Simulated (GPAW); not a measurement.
# Cost against accuracy in the optics of CuNiAu

How far do the settings move the optical read-outs of CuNiAu?

Main program and level: GPAW 26.7.0; DFT, RPBE, plane-wave PAW (GPAW data sets), scalar-relativistic, RPA, optical limit.

### 1. Starting point

Symmetry: P3m1, No. 156, trigonal system. The conventional cell has a = 2.746 Å, b = 2.746 Å, c = 6.341 Å, α = 90.00°, β = 90.00°, γ = 120.00°. Au has 3 Ni at 2.71 Å and 3 Cu at 2.74 Å and 6 Au at 2.75 Å nearest. Nearest to Cu lie 3 Ni at 2.48 Å and 3 Au at 2.74 Å and 6 Cu at 2.75 Å. Nearest to Ni lie 3 Cu at 2.48 Å and 3 Au at 2.71 Å and 6 Ni at 2.75 Å. Farther neighbours are not listed.

### 2. Ground state

The self-consistent density comes first; it also tells whether there is a gap, which decides the occupations and the need for a Drude term.

This step: DFT, RPBE, plane-wave PAW (GPAW data sets), scalar-relativistic, ground state (GPAW 26.7.0).

Contents of gs.py:

```python
from ase import Atoms
from ase.dft.bandgap import bandgap
from gpaw import GPAW, PW, FermiDirac

atoms = Atoms(['Au', 'Cu', 'Ni'],
              cell=[[2.745822910558, 0.000000000000, 0.000000000000],
                    [-1.372911455279, 2.377952394836, 0.000000000000],
                    [0.000000000000, 0.000000000000, 6.340979116800]],
              scaled_positions=[[0.333333333333, 0.666666666667, 0.997856000000],
                                [0.000000000000, 0.000000000000, 0.350923000000],
                                [0.666666666667, 0.333333333333, 0.651221000000]],
              pbc=[True, True, True])
atoms.set_initial_magnetic_moments([0.0, 0.6, 1.0])
atoms.calc = GPAW(mode=PW(400), xc='RPBE', kpts={'size': (9, 9, 4), 'gamma': True},
                  occupations=FermiDirac(0.05), maxiter=150, txt='gs.txt')
print('energy (eV)', atoms.get_potential_energy())
print('Fermi level (eV)', atoms.calc.get_fermi_level())
print('valence electrons', atoms.calc.get_number_of_electrons())
print('gap (eV)', bandgap(atoms.calc, output=None)[0])
print('direct gap (eV)', bandgap(atoms.calc, direct=True, output=None)[0])
print('moments', atoms.get_magnetic_moments().round(3).tolist())
atoms.calc.write('gs.gpw')
```

Started as:

```console
$ OMP_NUM_THREADS=1 python gs.py
```

Numbers of over 12 decimals in the logs are rounded to 6 here.

The program printed:

```text
__  _  _
 | _ |_)|_||  |
 |__||  | ||/\| - 26.7.0

Versions:
  Python: 3.12.14
  ASE:    3.29.0
  Numpy:  2.5.5
  Scipy:  1.18.1
  Libxc:  7.0.0

Input parameters:
  mode=PW(ecut=400.0),
  kpts=MonkhorstPack(size=(9, 9, 4), gamma=True),
  maxiter=150,
  occupations=Occupations(name='fermi-dirac', width=0.05, fixmagmom=False),
  xc=XC(name='RPBE')

Diagonalizing LCAO Hamiltonian
Converting LCAO to pw mode

        Au

[...]
|         14 |         6.580 |     1.000 |         6.614 |     1.000 |
[...]
|         26 |        28.524 |     0.000 |        28.546 |     0.000 |
|         27 |        28.524 |     0.000 |        28.546 |     0.000 |

No gap
No difference between direct/indirect transitions

--- standard output ---
energy (eV) -11.961232
Fermi level (eV) 8.516004
valence electrons 38.0
gap (eV) 0.0
direct gap (eV) 0.0
moments [-0.001, -0.0, 0.299]
[key lines of the parts left out:]
Converged in 17 steps
Free energy:     -11.969202
dipole moment: (-4.455280, -4.289547, 21.485487)  # |e|*Ang
```

Wall time 65 s (1 thread of Arm Neoverse V1, shared host); peak memory 0.18 GiB.

This step gave:

```
energy       : -11.96 eV
Fermi energy : 8.516 eV
electrons    : 38
site moments : -0.001, 0, 0.299 μB
```

There are states at the Fermi level within the smearing, so the occupations stay smeared and the carriers get a Drude term.

### 3. Bands for the response

At the fixed density, many empty bands are solved on the mesh of the response, since the spectrum sums over them.

This step: DFT, RPBE, plane-wave PAW (GPAW data sets), scalar-relativistic, bands at fixed density (GPAW 26.7.0).

Contents of nscf.py:

```python
from ase.dft.bandgap import bandgap
from gpaw import GPAW, FermiDirac

calc = GPAW('gs.gpw').fixed_density(kpts={'size': (17, 17, 7), 'gamma': True}, nbands=47, convergence={'bands': 41},
                                    occupations=FermiDirac(0.05), txt='nscf.txt')
print('gap (eV)', bandgap(calc, output=None)[0])
print('direct gap (eV)', bandgap(calc, direct=True, output=None)[0])
print('top band over the Fermi level (eV)', min(calc.get_eigenvalues(kpt=k)[40] for k in range(len(calc.get_ibz_k_points()))) - calc.get_fermi_level())
calc.write('full.gpw', mode='all')
```

Started as:

```console
$ OMP_NUM_THREADS=1 python nscf.py
```

The program printed:

```text
Diagonalizing LCAO Hamiltonian
Converting LCAO to pw mode
convergence criteria:
- Maximum integral of absolute [eigenst]ate change: 4e-08 eV^2 / valence electron
maximum number of iterations: 150

SCF iterations
|iter     |      energy | eigst |  dens |  magmom |
|iter:   1||             | +2.90 |       |  +0.2682|
|iter:   2||             | +1.69 |       |  +0.2682|
|iter:   3||             | +0.66 |       |  +0.2682|
[...]
|iter:  13||             | -6.34 |       |  +0.2682|
|iter:  14||             | -6.96 |       |  +0.2682|
|iter:  15||             | -7.42c|       |  +0.2682|
SCF steps: 15
  __  _  _
 | _ |_)|_||  |
 |__||  | ||/\| - 26.7.0

Versions:
  Python: 3.12.14
  ASE:    3.29.0
  Numpy:  2.5.5
  Scipy:  1.18.1
  Libxc:  7.0.0

Input parameters:
  mode=PW(ecut=400.0),
  convergence={'bands': 41},
  gpts=array([14, 14, 30]),
  kpts=MonkhorstPack(size=(17, 17, 7), gamma=True),
  maxiter=150,
  nbands=47,
  occupations=Occupations(name='fermi-dirac', width=0.05, fixmagmom=False),
  parallel={},
  xc=XC(name='RPBE')

--- standard output ---
gap (eV) 0.0
direct gap (eV) 0.0
top band over the Fermi level (eV) 27.511468
```

Wall time 6.3 min (1 thread); peak memory 0.45 GiB.

### 4. Dielectric function, RPA

Local fields let the induced charge screen the field inside the cell, which as a rule lowers ε, most along directions where the density is uneven.

This step: DFT, RPBE, plane-wave PAW (GPAW data sets), scalar-relativistic, RPA, optical limit (GPAW 26.7.0).

Contents of df.py:

```python
from gpaw.response.df import DielectricFunction

df = DielectricFunction('full.gpw', frequencies={'type': 'nonlinear', 'domega0': 0.03, 'omega2': 8},
                        ecut=30,
                        eta=0.15,
                        nbands=41,
                        rate=0.03,
                        txt='df.txt')
for direction in ['x', 'z']:
    df.get_dielectric_function(xc='RPA', direction=direction, filename=f'df_{direction}.csv')
```

Started as:

```console
$ OMP_NUM_THREADS=1 python df.py
```

The program printed:

```text
Using integrator: PointIntegrator
NonLinearFrequencyDescriptor(from 0.000 to 100.485 eV, 541 points)
Nonperiodic BCs:  [False False False]
Using integrator: PointIntegrator
NonLinearFrequencyDescriptor(from 0.000 to 100.485 eV, 541 points)
Nonperiodic BCs:  [False False False]
Using integrator: PointIntegrator

Calculating chi0 body with:
    Ground state adapter containing:
    Number of spins: 2
    Number of kpoints: 2023
    Number of irreducible kpoints: 204
    Number of completely occupied states: 15
    Number of partially occupied states: 21

[...]
Integral kind: spectral function wings

Calculating drude chi0 with:
    Number of frequency points:541
    Plasma frequency decay rate: 0.03 eV

    Ground state adapter containing:
    Number of spins: 2
    Number of kpoints: 2023
    Number of irreducible kpoints: 204
    Number of completely occupied states: 15
    Number of partially occupied states: 21

Symmetries of q_c:
    Direct symmetries (Uq -> q): 6
    Indirect symmetries (TUq -> q): 6
In total 12 allowed symmetries.

204 groups of equivalent kpoints. 89.915966% reduction.

Integral kind: intraband
Plasma frequency:
[[5.78-0.j 0.  +0.j 0.  -0.j]
 [0.  +0.j 5.78-0.j 0.  -0.j]
 [0.  -0.j 0.  -0.j 5.06-0.j]]
```

Elapsed: 61 s, on 1 thread; peak memory 0.34 GiB.

Sum at mesh points, not converged in k. The Im ε by photon energy; read off at these points:

```tsv
photon energy (eV)	E ∥ x	E ∥ z
0.5	55.4	71.8
1.0	38.1	29.8
1.5	25.3	17.4
2.0	15.4	14.3
2.5	12.3	11.3
3.0	9.06	8.66
3.5	7.19	8.23
4.0	7.03	7.18
4.5	5.90	5.53
5.0	5.56	5.03
5.5	4.97	4.48
6.0	4.34	4.19
6.5	3.83	3.80
7.0	3.33	3.36
7.5	3.15	2.84
8.0	2.63	2.52
8.5	2.64	2.42
9.0	2.36	2.19
9.5	2.22	2.06
10.0	1.97	2.12
10.5	1.90	2.06
11.0	1.83	1.94
11.5	1.66	1.88
12.0	1.60	1.82
12.5	1.66	1.68
13.0	1.63	1.53
13.5	1.56	1.47
14.0	1.49	1.45
14.5	1.36	1.31
15.0	1.29	1.24
15.5	1.14	1.15
16.0	1.09	1.04
16.5	1.07	0.945
17.0	0.956	0.913
17.5	0.946	0.880
18.0	0.888	0.786
18.5	0.866	0.820
19.0	0.832	0.790
19.5	0.768	0.724
20.0	0.785	0.758
20.5	0.815	0.748
21.0	0.861	0.764
21.5	0.972	0.798
22.0	0.844	0.827
22.5	0.804	0.762
23.0	0.736	0.707
23.5	0.675	0.603
24.0	0.646	0.551
24.5	0.557	0.491
```

### 5. Broadening, 0.3 eV

Only the lines' width or shape changes, not the transitions.

Contents of df.py:

```python
from gpaw.response.df import DielectricFunction

df = DielectricFunction('full.gpw', frequencies={'type': 'nonlinear', 'domega0': 0.03, 'omega2': 8},
                        ecut=30,
                        eta=0.3,
                        nbands=41,
                        rate=0.03,
                        txt='df.txt')
for direction in ['x']:
    df.get_dielectric_function(xc='RPA', direction=direction, filename=f'df_{direction}.csv')
```

Started as:

```console
$ OMP_NUM_THREADS=1 python df.py
```

The program printed:

```text
Using integrator: PointIntegrator
NonLinearFrequencyDescriptor(from 0.000 to 100.485 eV, 541 points)
Nonperiodic BCs:  [False False False]
Using integrator: PointIntegrator
NonLinearFrequencyDescriptor(from 0.000 to 100.485 eV, 541 points)
Nonperiodic BCs:  [False False False]
Using integrator: PointIntegrator

Calculating chi0 body with:
    Ground state adapter containing:
    Number of spins: 2
    Number of kpoints: 2023
    Number of irreducible kpoints: 204
    Number of completely occupied states: 15
    Number of partially occupied states: 21

[...]
Integral kind: spectral function wings

Calculating drude chi0 with:
    Number of frequency points:541
    Plasma frequency decay rate: 0.03 eV

    Ground state adapter containing:
    Number of spins: 2
    Number of kpoints: 2023
    Number of irreducible kpoints: 204
    Number of completely occupied states: 15
    Number of partially occupied states: 21

Symmetries of q_c:
    Direct symmetries (Uq -> q): 6
    Indirect symmetries (TUq -> q): 6
In total 12 allowed symmetries.

204 groups of equivalent kpoints. 89.915966% reduction.

Integral kind: intraband
Plasma frequency:
[[5.78-0.j 0.  +0.j 0.  -0.j]
 [0.  +0.j 5.78-0.j 0.  -0.j]
 [0.  -0.j 0.  -0.j 5.06-0.j]]
```

Run time: 60 s. Hardware: 1 thread; peak memory 0.34 GiB.

The runs together. Table of Im ε by photon energy; read off at these points:

```tsv
photon energy (eV)	base run	broadening, 0.3 eV
1	38.1	32.9
2	15.4	15.5
3	9.06	9.19
4	7.03	6.87
5	5.56	5.45
6	4.34	4.38
7	3.33	3.41
8	2.63	2.72
9	2.36	2.40
10	1.97	2.02
11	1.83	1.83
12	1.60	1.63
13	1.63	1.61
14	1.49	1.47
15	1.29	1.28
16	1.09	1.11
17	0.956	0.981
18	0.888	0.898
19	0.832	0.832
20	0.785	0.795
21	0.861	0.856
22	0.844	0.842
23	0.736	0.732
24	0.646	0.636
```

### 6. A changed input

In this try the input is made faulty on purpose, to show what that does.

Edit df.py of step 5 so:

```diff
@@ -4,4 +4,4 @@
                         ecut=30,
-                        eta=0.3,
-                        nbands=41,
+                        eta=0.15,
+                        nbands=20,
                         rate=0.03,
```

Started as:

```console
$ OMP_NUM_THREADS=1 python df.py
```

The program printed:

```text
Using integrator: PointIntegrator
NonLinearFrequencyDescriptor(from 0.000 to 67.765 eV, 502 points)
Nonperiodic BCs:  [False False False]
Using integrator: PointIntegrator
NonLinearFrequencyDescriptor(from 0.000 to 67.765 eV, 502 points)
Nonperiodic BCs:  [False False False]
Using integrator: PointIntegrator

Calculating chi0 body with:
    Ground state adapter containing:
    Number of spins: 2
    Number of kpoints: 2023
    Number of irreducible kpoints: 204
    Number of completely occupied states: 15
    Number of partially occupied states: 21

    Linear response parametrization:
    q_c: [0.0, 0.0, 0.0]
    Number of frequency points: 502
    Planewave cutoff: 30.0
    Number of bands: 20
    Number of planewaves: 11
    Broadening (eta): 0.15

Integrating chi0 body.

Symmetries of q_c:
    Direct symmetries (Uq -> q): 6
    Indirect symmetries (TUq -> q): 6
In total 12 allowed symmetries.

204 groups of equivalent kpoints. 89.915966% reduction.

Integral kind: spectral function

Calculating chi0 optical extensions with:
    Ground state adapter containing:
    Number of spins: 2
    Number of kpoints: 2023
    Number of irreducible kpoints: 204
    Number of completely occupied states: 15
    Number of partially occupied states: 21

    Linear response parametrization:
    Number of frequency points: 502
    Planewave cutoff: 30.0
    Number of bands: 20
    Number of planewaves: 11
    Broadening (eta): 0.15
Integrating chi0 head and wings.

Symmetries of q_c:
    Direct symmetries (Uq -> q): 6
    Indirect symmetries (TUq -> q): 6
In total 12 allowed symmetries.

204 groups of equivalent kpoints. 89.915966% reduction.

Integral kind: spectral function wings

Calculating drude chi0 with:
    Number of frequency points:502
    Plasma frequency decay rate: 0.03 eV

    Ground state adapter containing:
    Number of spins: 2
    Number of kpoints: 2023
    Number of irreducible kpoints: 204
    Number of completely occupied states: 15
    Number of partially occupied states: 21

Symmetries of q_c:
    Direct symmetries (Uq -> q): 6
    Indirect symmetries (TUq -> q): 6
In total 12 allowed symmetries.

204 groups of equivalent kpoints. 89.915966% reduction.

Integral kind: intraband
Plasma frequency:
[[5.78-0.j 0.  +0.j 0.  -0.j]
 [0.  +0.j 5.78-0.j 0.  -0.j]
 [0.  -0.j 0.  -0.j 5.06-0.j]]
```

Elapsed: 24 s, on 1 thread; peak memory 0.33 GiB.

The run finished. A setting was moved off its sound value on purpose, so it serves as a test and not as the result.

The fault put into the input: too few bands in the response.

The base run's input doesn't have this fault.

The runs together. The Im ε by photon energy; read off at these points:

```tsv
photon energy (eV)	sound run	this run
0.5	55.4	50.7
1.0	38.1	33.9
1.5	25.3	22.2
2.0	15.4	12.8
2.5	12.3	9.14
3.0	9.06	6.38
3.5	7.19	3.95
4.0	7.03	3.72
4.5	5.90	2.57
5.0	5.56	2.37
5.5	4.97	1.98
6.0	4.34	1.48
6.5	3.83	1.15
7.0	3.33	0.690
7.5	3.15	0.811
8.0	2.63	0.447
8.5	2.64	0.249
9.0	2.36	0.150
9.5	2.22	0.0825
10.0	1.97	0.0446
10.5	1.90	0.0334
11.0	1.83	0.0271
11.5	1.66	0.0226
12.0	1.60	0.0191
12.5	1.66	0.0165
13.0	1.63	0.0143
13.5	1.56	0.0125
14.0	1.49	0.0111
14.5	1.36	0.00983
15.0	1.29	0.00878
15.5	1.14	0.00787
16.0	1.09	0.00709
16.5	1.07	0.00642
17.0	0.956	0.00583
17.5	0.946	0.00531
18.0	0.888	0.00485
18.5	0.866	0.00445
19.0	0.832	0.00409
19.5	0.768	0.00376
20.0	0.785	0.00348
20.5	0.815	0.00322
21.0	0.861	0.00298
21.5	0.972	0.00277
22.0	0.844	0.00258
22.5	0.804	0.00241
23.0	0.736	0.00225
23.5	0.675	0.00210
24.0	0.646	0.00197
24.5	0.557	0.00185
```

### 7. Carrier damping, 0.01 eV

The carriers' scattering rate is a typed number in the Drude term.

Edit df.py of step 6 so:

```diff
@@ -5,4 +5,4 @@
                         eta=0.15,
-                        nbands=20,
-                        rate=0.03,
+                        nbands=41,
+                        rate=0.01,
                         txt='df.txt')
```

Started as:

```console
$ OMP_NUM_THREADS=1 python df.py
```

The program printed:

```text
Using integrator: PointIntegrator
NonLinearFrequencyDescriptor(from 0.000 to 100.485 eV, 541 points)
Nonperiodic BCs:  [False False False]
Using integrator: PointIntegrator
NonLinearFrequencyDescriptor(from 0.000 to 100.485 eV, 541 points)
Nonperiodic BCs:  [False False False]
Using integrator: PointIntegrator

Calculating chi0 body with:
    Ground state adapter containing:
    Number of spins: 2
    Number of kpoints: 2023
    Number of irreducible kpoints: 204
    Number of completely occupied states: 15
    Number of partially occupied states: 21

[...]
Integral kind: spectral function wings

Calculating drude chi0 with:
    Number of frequency points:541
    Plasma frequency decay rate: 0.01 eV

    Ground state adapter containing:
    Number of spins: 2
    Number of kpoints: 2023
    Number of irreducible kpoints: 204
    Number of completely occupied states: 15
    Number of partially occupied states: 21

Symmetries of q_c:
    Direct symmetries (Uq -> q): 6
    Indirect symmetries (TUq -> q): 6
In total 12 allowed symmetries.

204 groups of equivalent kpoints. 89.915966% reduction.

Integral kind: intraband
Plasma frequency:
[[5.78-0.j 0.  +0.j 0.  -0.j]
 [0.  +0.j 5.78-0.j 0.  -0.j]
 [0.  -0.j 0.  -0.j 5.06-0.j]]
```

Elapsed: 62 s, on 1 thread; peak memory 0.33 GiB.

The runs together. Im ε against photon energy; read off at these points:

```tsv
photon energy (eV)	base run	carrier damping, 0.01 eV
0.5	55.4	44.8
1.0	38.1	36.7
1.5	25.3	24.9
2.0	15.4	15.2
2.5	12.3	12.2
3.0	9.06	9.01
3.5	7.19	7.16
4.0	7.03	7.01
4.5	5.90	5.89
5.0	5.56	5.55
5.5	4.97	4.96
6.0	4.34	4.33
6.5	3.83	3.83
7.0	3.33	3.33
7.5	3.15	3.15
8.0	2.63	2.62
8.5	2.64	2.63
9.0	2.36	2.36
9.5	2.22	2.22
10.0	1.97	1.97
10.5	1.90	1.90
11.0	1.83	1.83
11.5	1.66	1.66
12.0	1.60	1.59
12.5	1.66	1.66
13.0	1.63	1.63
13.5	1.56	1.56
14.0	1.49	1.49
14.5	1.36	1.36
15.0	1.29	1.29
15.5	1.14	1.14
16.0	1.09	1.09
16.5	1.07	1.07
17.0	0.956	0.956
17.5	0.946	0.946
18.0	0.888	0.888
18.5	0.866	0.865
19.0	0.832	0.831
19.5	0.768	0.768
20.0	0.785	0.785
20.5	0.815	0.815
21.0	0.861	0.861
21.5	0.972	0.971
22.0	0.844	0.844
22.5	0.804	0.804
23.0	0.736	0.736
23.5	0.675	0.674
24.0	0.646	0.646
24.5	0.557	0.557
```

### 8. Outcome

The carriers' damping of 0.03 eV is typed, not computed; it shapes the response at the lowest energies. Spin-orbit coupling is left out although heavy atoms are present. The magnetic state comes from one start and need not be the lowest. In this version of GPAW the matrix elements of the optical limit are incomplete, which can lower ε − 1 by up to a tenth where first-row anions or d states rule, and shift it by more in d metals. GPAW's carrier term has the form −ωp²/(ω + i·rate)², which damps like twice the rate and fails at low energy, so the curves leave the lowest energies out. In the base run the sum runs over mesh points 0.16 Å⁻¹ apart with no interpolation, so peaks are partly noise of the mesh, and the Drude plasma energy, a sum over the Fermi surface, isn't converged.

[Machine, clock and banner lines and Python warnings are left out of the logs.]

[Logs are printed without paths, hosts, clocks, repeated set-up lines and the standing remarks that a program may print on its own settings, such as how far it seeks lower states.]

[Hosts, paths, dates, database ids (printed as entryN), source tags and the programs' standing remarks are cut or masked in the printed files.]
